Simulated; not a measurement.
# Tc of Cr (Im-3m) from its phonons

What Tc do the phonons of Cr (Im-3m) give, and how does it depend on μ*? The cell shown first is a relaxed one, from steps not shown here.

Main program and level: unnamed code; DFT PBE, scalar-relativistic, plane waves, PAW; PAW set soft_1.

### Step 1. The cell after earlier relaxation steps

The structure is cubic, space group Im-3m (No. 229). The conventional cell has a = 2.848 Å, b = 2.848 Å, c = 2.848 Å, α = 90.00°, β = 90.00°, γ = 90.00°. Nearest to Cr lie 8 Cr at 2.47 Å.

Structure file:

```cif
data_structure
_symmetry_space_group_name_H-M 'Im-3m'
_symmetry_Int_Tables_number 229
_cell_length_a 2.8482
_cell_length_b 2.8482
_cell_length_c 2.8482
_cell_angle_alpha 90.000
_cell_angle_beta 90.000
_cell_angle_gamma 90.000
_cell_volume 23.11
loop_
_atom_site_label
_atom_site_type_symbol
_atom_site_symmetry_multiplicity
_atom_site_Wyckoff_symbol
_atom_site_fract_x
_atom_site_fract_y
_atom_site_fract_z
_atom_site_occupancy
Cr1 Cr 2 a 0.00000 0.00000 0.00000 1
```

### Step 2. Resistivity: q 6×6×6, k 18×18×18, scattering 28×28×28

The run that gives the couplings also evaluates McMillan's and Allen and Dynes's formulas and, where asked, the Eliashberg equations, over a range of μ*.

input.yaml

```yaml
crystal:
  lattice:
    - [-1.4241054973, 1.4241054973, 1.4241054973]
    - [1.4241054973, -1.4241054973, 1.4241054973]
    - [1.4241054973, 1.4241054973, -1.4241054973]
  atoms:
    - { symbol: Cr, position: [0.0, 0.0, 0.0] }
kpoints:
  mp_grid: { grid: [18, 18, 18] }
hamiltonian:
  xc: pbe
  pseudopotentials: { kind: paw, paw: { folder: soft_1 } }
scf:
  occupations: { method: methfessel_paxton, width: 0.2 }
output:
  eigenvalues: true
phonons:
  method: dfpt
  qmesh: [6, 6, 6]
  temperatures: { t_max: 1000, t_step: 50 }
  qpath:
    path:
      - [[0.0, 0.0, 0.0], [0.5, -0.5, 0.5], [0.0, 0.0, 0.5], [0.0, 0.0, 0.0], [0.25, 0.25, 0.25], [0.5, -0.5, 0.5]]
      - [[0.25, 0.25, 0.25], [0.0, 0.0, 0.5]]
    npoints: 6
  electrical_resistivity:
    mesh: [28, 28, 28]
    temperatures: [20.0, 50.0, 80.0, 100.0, 150.0, 200.0, 273.0, 300.0, 400.0, 500.0, 600.0, 800.0]
  superconductivity: { mesh: [28, 28, 28] }
```

Command:

```bash
$ dft run input.yaml --threads 16 --pin off --max-ram 92160MiB --backend cuda --events-out ev --progress --plain --runs-dir out --max-vram 78GiB
```

Numbers of over 12 decimals in the logs are rounded to 6 here.

Output:

```text
Engine: dft, aarch64-unknown-linux-gnu
Pseudopotentials: kind: paw
Pseudopotential: Cr, paw, valence charge 14, recommended cutoff 420 eV (normal), soft_1/Cr.paw
Functional definition: PBE
  parameter kappa = 0.804
  parameter beta = 0.066725
  exchange = pbe_x(kappa = kappa, mu = beta*pi^2/3)
  correlation = pbe_c(beta = beta)
[...]
Crystal: 1 atoms, lattice volume = 11.553 Å³
Basis set: ecut = 420 eV, 225 PW (Γ), exchange–correlation on 36×36×36 points (8 copies of the dense FFT grid, shifted against one another)
Bands: 11, of which v1, the nominal top of the filled ones, is band 7 counted from 1 (6 counted from 0)
Symmetry: 48 space group operations
k-points: 195 of 5832
Non-local potential: Cr, projectors of the file, l = 0: 3, l = 1: 2, l = 2: 3, l = 3: 1
PAW form: soft (Blöchl's): semilocal exchange-correlation on the pseudo side does not see the compensation charge
PAW one-centre angular grid: Cr, 590 points (default); XC on 64 Gauss nodes
Initial density: superposition of atomic densities (chi_scale 0.1, normalization cell)
Initial wavefunctions: pseudopotential atomic-orbital guess
[...]
Functional: x = pbe(κ = 0.804, μ = 0.219515), c = pbe(β = 0.066725)
SCF iter   1: F=—  HF=-3379.426793 eV  |F-HF|=—  |Δ(HF+E_count)|=         —  Δρ=2.51e-1  dr2=5.87e0  ethr=3.10e-3  ⟨swp⟩=4.0  Hψ=9779  notcnv=0
preconditioner: auto → none  [metal: Δε(μ)=0.003 eV  Ē_g=8.154 eV  σ=0.200 eV  W_gap=0.01  n_scr=0 (ndim 8)  ℏωp=26.8 eV  f_vac=0.000  D(μ)=0.75/eV (n_scr^D=12)]
SCF iter   2: F=—  HF=-3378.148226 eV  |F-HF|=—  |Δ(HF+E_count)|=    1.28e0  S|Δr|=    0.00e0  Δρ=1.28e-1  dr2=1.12e0  ethr=3.10e-3  ⟨swp⟩=3.0  Hψ=6368  notcnv=0
[...]
SCF iter   8: F=-3377.736371 eV  HF=-3377.736371 eV  |F-HF|=4.55e-13  |Δ(HF+E_count)|=  5.10e-10  S|Δr|=    0.00e0  Δρ=4.06e-7  dr2=6.20e-12  ethr=1.00e-12  ⟨swp⟩=3.5  Hψ=8745  notcnv=0
SCF 1 converged in 8 iterations: F = -3377.736371 eV  dr2 = 6.20e-12
  greatest PAW one-centre occupation: 1.000 electrons in one spin orbital (limit 2), on the Cr atom at site 0 (counted from 0), in its partial waves of l = 0
[...]
NSCF: frozen V_eff on 195 k-points, pencils in batches of 32, up to order 44
[...]
NSCF: frozen V_eff on 195 k-points
[...]
DFPT response loops at q = (0, 0, 0) (fractional): preconditioner auto → Kerker (q_TF=auto, 2.817 Å⁻¹) (partly filled bands, converged f_vac=0.000); β = 1.00, the filter's whole step (`scf.mixing.beta` (0.50) is not read by the response loops under this deck's `scf.mixing.preconditioner`; to damp them name `kerker` or `kerker_dos`, under which they read `scf.mixing.beta`, and type it under 1.00, their step now; both keys bind the ground state too); Anderson in place of MSR1; while a model of the screening serves, it and β = 1 on shorter waves in the place of filter and β
[...]
NSCF: frozen V_eff on 195 k-points
[...]
DFPT response loops at q = (0, 0, 0.166667) (fractional): mixed as the last ones told, above
[...]
DFPT response loops at q = (0, 0, 0.333333) (fractional): mixed as the last ones told, above
[...]
DFPT response loops at q = (0, 0, -0.5) (fractional): mixed as the last ones told, above
[...]
DFPT response loops at q = (0, 0.166667, 0.166667) (fractional): mixed as the last ones told, above
[...]
DFPT response loops at q = (0, 0.166667, 0.333333) (fractional): mixed as the last ones told, above
[...]
DFPT response loops at q = (0, 0.333333, 0.333333) (fractional): mixed as the last ones told, above
[...]
DFPT response loops at q = (0.166667, 0.166667, 0.166667) (fractional): mixed as the last ones told, above
[...]
DFPT response loops at q = (0.166667, 0.166667, 0.333333) (fractional): mixed as the last ones told, above
[...]
DFPT response loops at q = (0.166667, 0.166667, -0.166667) (fractional): mixed as the last ones told, above
[...]
DFPT response loops at q = (0.166667, 0.333333, -0.333333) (fractional): mixed as the last ones told, above
[...]
DFPT response loops at q = (0.166667, -0.5, -0.5) (fractional): mixed as the last ones told, above
[...]
SCF 2 converged in 8 iterations: F = -3377.736371 eV  dr2 = 6.23e-12
[...]
SCF converged after 8 iterations
[...]
Hall coefficient in a weak field at 20 K (a third of the trace): 2.032e-10 m³/C (as a tensor it moves by 7.6 % between the two finest meshes); by each state's relaxation time: (none: it, or that of a finer mesh, parts from a neighbouring mesh's by over half of the finer one's); by a constant relaxation time: 1.107e-10 m³/C
  mean free path at 50 K (of a tensor a third of its trace): 1421 nm by what each carries, 1076 by the Fermi surface alone
  Hall coefficient in a weak field at 50 K (a third of the trace): 7.232e-11 m³/C (as a tensor it moves by 14.0 % between the two finest meshes); by each state's relaxation time: 7.084e-11 m³/C; by a constant relaxation time: 1.109e-10 m³/C
  mean free path at 80 K (of a tensor a third of its trace): 177 nm by what each carries, 138 by the Fermi surface alone
  Hall coefficient in a weak field at 80 K (a third of the trace): 1.483e-10 m³/C (as a tensor it moves by 1.2 % between the two finest meshes); by each state's relaxation time: 1.584e-10 m³/C; by a constant relaxation time: 1.112e-10 m³/C
  mean free path at 100 K (of a tensor a third of its trace): 83.3 nm by what each carries, 65.9 by the Fermi surface alone
  Hall coefficient in a weak field at 100 K (a third of the trace): 1.657e-10 m³/C (as a tensor it moves by 0.9 % between the two finest meshes); by each state's relaxation time: 1.781e-10 m³/C; by a constant relaxation time: 1.113e-10 m³/C
  mean free path at 150 K (of a tensor a third of its trace): 29.1 nm by what each carries, 23.9 by the Fermi surface alone
  Hall coefficient in a weak field at 150 K (a third of the trace): 1.752e-10 m³/C (as a tensor it moves by 3.2 % between the two finest meshes); by each state's relaxation time: 1.841e-10 m³/C; by a constant relaxation time: 1.114e-10 m³/C
  mean free path at 200 K (of a tensor a third of its trace): 16.8 nm by what each carries, 14.2 by the Fermi surface alone
  Hall coefficient in a weak field at 200 K (a third of the trace): 1.747e-10 m³/C (as a tensor it moves by 3.9 % between the two finest meshes); by each state's relaxation time: 1.804e-10 m³/C; by a constant relaxation time: 1.114e-10 m³/C
  mean free path at 273 K (of a tensor a third of its trace): 10.5 nm by what each carries, 9.03 by the Fermi surface alone
  Hall coefficient in a weak field at 273 K (a third of the trace): 1.736e-10 m³/C (as a tensor it moves by 4.1 % between the two finest meshes); by each state's relaxation time: 1.772e-10 m³/C; by a constant relaxation time: 1.114e-10 m³/C
  mean free path at 300 K (of a tensor a third of its trace): 9.31 nm by what each carries, 8.00 by the Fermi surface alone
  Hall coefficient in a weak field at 300 K (a third of the trace): 1.735e-10 m³/C (as a tensor it moves by 4.1 % between the two finest meshes); by each state's relaxation time: 1.767e-10 m³/C; by a constant relaxation time: 1.114e-10 m³/C
  mean free path at 400 K (of a tensor a third of its trace): 6.58 nm by what each carries, 5.66 by the Fermi surface alone
  Hall coefficient in a weak field at 400 K (a third of the trace): 1.740e-10 m³/C (as a tensor it moves by 3.8 % between the two finest meshes); by each state's relaxation time: 1.763e-10 m³/C; by a constant relaxation time: 1.114e-10 m³/C
  mean free path at 500 K (of a tensor a third of its trace): 5.14 nm by what each carries, 4.42 by the Fermi surface alone
  Hall coefficient in a weak field at 500 K (a third of the trace): 1.752e-10 m³/C (as a tensor it moves by 3.5 % between the two finest meshes); by each state's relaxation time: 1.770e-10 m³/C; by a constant relaxation time: 1.114e-10 m³/C
  mean free path at 600 K (of a tensor a third of its trace): 4.24 nm by what each carries, 3.63 by the Fermi surface alone
  Hall coefficient in a weak field at 600 K (a third of the trace): 1.768e-10 m³/C (as a tensor it moves by 3.3 % between the two finest meshes); by each state's relaxation time: 1.781e-10 m³/C; by a constant relaxation time: 1.114e-10 m³/C
  mean free path at 800 K (of a tensor a third of its trace): 3.18 nm by what each carries, 2.69 by the Fermi surface alone
  Hall coefficient in a weak field at 800 K (a third of the trace): 1.805e-10 m³/C (as a tensor it moves by 2.8 % between the two finest meshes); by each state's relaxation time: 1.810e-10 m³/C; by a constant relaxation time: 1.112e-10 m³/C
  the resistivity times a path that all electrons share, by the Fermi surface of the deck's mesh alone (a third of the trace): 6.012e-16 Ω·m²
  not converged in the mesh (the resistivity at 20 K by 2.74 %): between neighbouring meshes, the two finest first, λ moves by 0.14 % and 10.96 %, λ_tr by 0.82 % and 13.80 % and the resistivity by up to 2.74 % and 45.03 %; an estimate, no bound, puts it up to 9.0e-7 % above the Boltzmann equation's exact value after up to 13 iterations (at most 30 are made, fewer where the estimate is under 1.0e-6 % of each spin channel's own resistivity)
  vibrations of 216 cells: unjudged by the run; compare a larger repeat
  the changes of the potential over all sites missed a rigid shift's by 0.00 % (the site terms' by 0.01 %)
  at the force constants' own smearing the fine mesh and the k-points of their solves give squared frequencies that differ by 21.5 % of the larger at the most, at (-0.5, -0.5, -0.5)
--- Superconductivity: potentials and phonons of a 6×6×6 supercell ---
           mesh         λ    ħω_log (meV)  μ* declared at (meV)
       28×28×28    0.3771          29.080               30.669
       14×14×14    0.3766          29.174               30.726
          7×7×7    0.4179          29.337               30.779
  λ by the species' shares of the modes' patterns: Cr 0.3771
  with the Fermi level up to 43.5 meV (the hardest mode) off, states and modes as they are: density of states 0.3186 to 0.3530 /eV of one spin and cell, λ 0.3561 to 0.3986
  transition temperature on the deck's mesh (K), isotropic and anisotropic, restricted to the Fermi surface (FSR) and over the full bandwidth (FBW), and the last with the density of states resolved in a narrower window:
        μ*   McMillan   Allen–Dynes      iso. FSR      iso. FBW    aniso. FSR    aniso. FBW  narrow window
      0.08      1.640         1.664         1.572         1.569         1.705         1.700          1.701
      0.10      0.995         1.008         0.928         0.926         1.036         1.033          1.033
      0.12      0.541         0.548         0.492         0.492         0.574         0.573          0.573
      0.13      0.379         0.384         0.341         0.342         0.410         0.410          0.409
      0.14      0.255         0.257         0.227         0.228         0.283         0.283          0.283
      0.16      0.097         0.098    none_found    none_found         0.120         0.120          0.120
      0.20      0.005         0.005    none_found    none_found    none_found    none_found     none_found
  none_found: no transition down to 0.1 K
  isotope coefficients −∂ln Tc/∂ln M under μ* = 0.13, the force constants as they are, of the isotropic transitions restricted to the Fermi surface and over the full bandwidth: Cr 0.174 and 0.172
  gaps at the Fermi level over the full bandwidth under μ* = 0.1, 0.258 K: 0.081 to 0.215 meV
  gaps at the Fermi level over the full bandwidth under μ* = 0.13, 0.102 K: 0.026 to 0.089 meV
  gaps at the Fermi level over the full bandwidth under μ* = 0.16, 0.030 K: 0.005 to 0.027 meV
  converged in the mesh: between neighbouring meshes, the two finest first, λ moves by 0.14 % and 10.96 % and the anisotropic transition temperature over the full bandwidth at μ* = 0.13 by 2.50 % and 115.34 %; converged means that the two finest part by at most 2.00 % and 5.00 %
  vibrations of 216 cells: unjudged by the run; compare a larger repeat
  the changes of the potential over all sites missed a rigid shift's by 0.00 % (the site terms' by 0.01 %)
  at the force constants' own smearing the fine mesh and the k-points of their solves give squared frequencies that differ by 21.5 % of the larger at the most, at (-0.5, -0.5, -0.5)
```

Wall time 85 s (1 × NVIDIA GB200 with 16 threads of Arm Neoverse V2, shared host); peak memory 6.3 GiB.

This step gave:

```yaml
volume_per_atom: 11.55 Å³/atom
metallic_on_mesh: yes
gap_on_the_k_mesh: 0 eV
zero_point_energy: 0.04664 eV/cell
share_of_imaginary_modes_in_the_plain_interpolation_between_solved_wavevectors: 0
highest_frequency_solved_or_plainly_interpolated: 344.8 cm⁻¹
debye_temperature_second_moment: 478 K
resistivity_at_300_k: 7.517 μΩ cm
coupling_constant_lambda: 0.3771
density_of_states_at_the_fermi_level: 0.3349 states/eV a spin and cell
log_mean_phonon_energy_omega_log: 29.08 meV
transport_coupling_constant_lambda_tr: 0.364, 0.364, 0.364 (xx, yy, zz)
drude_plasma_energy: 7.015, 7.015, 7.015 eV (xx, yy, zz)
resistivity_times_mean_free_path: 6.012, 6.012, 6.012 × 10⁻¹⁶ Ω m² (xx, yy, zz)
second_moment_phonon_energy_omega: 30.67 meV
coupling_lambda_by_branch: 0.18, 0.105, 0.0923 (branches by rank of frequency)
```

An empty cell: under 1 mK by a formula, or no transition down to the floor of the Eliashberg search. Transition temperatures:

```
  μ*  McMillan Tc (K)  Allen–Dynes Tc (K)  isotropic Fermi-surface Tc (K)  isotropic full bandwidth Tc (K)  anisotropic Fermi-surface Tc (K)  anisotropic full bandwidth Tc (K)  anisotropic narrow window Tc (K)
0.08             1.64                1.66                            1.57                             1.57                              1.71                                1.7                               1.7
 0.1            0.995                1.01                           0.928                            0.926                              1.04                               1.03                              1.03
0.12            0.541               0.548                           0.492                            0.492                             0.574                              0.573                             0.573
0.13            0.379               0.384                           0.341                            0.342                              0.41                               0.41                             0.409
0.14            0.255               0.257                           0.227                            0.228                             0.283                              0.283                             0.283
0.16           0.0972              0.0982                               -                                -                              0.12                               0.12                              0.12
 0.2          0.00476              0.0048                               -                                -                                 -                                  -                                 -
```

(Continued in part 2 of 2.)

[Logs are printed without paths, hosts, clocks, repeated set-up lines and the standing remarks that a program may print on its own settings, such as how far it seeks lower states.]

[Hosts, paths, dates, database ids (printed as entryN), source tags and the programs' standing remarks are cut or masked in the printed files.]
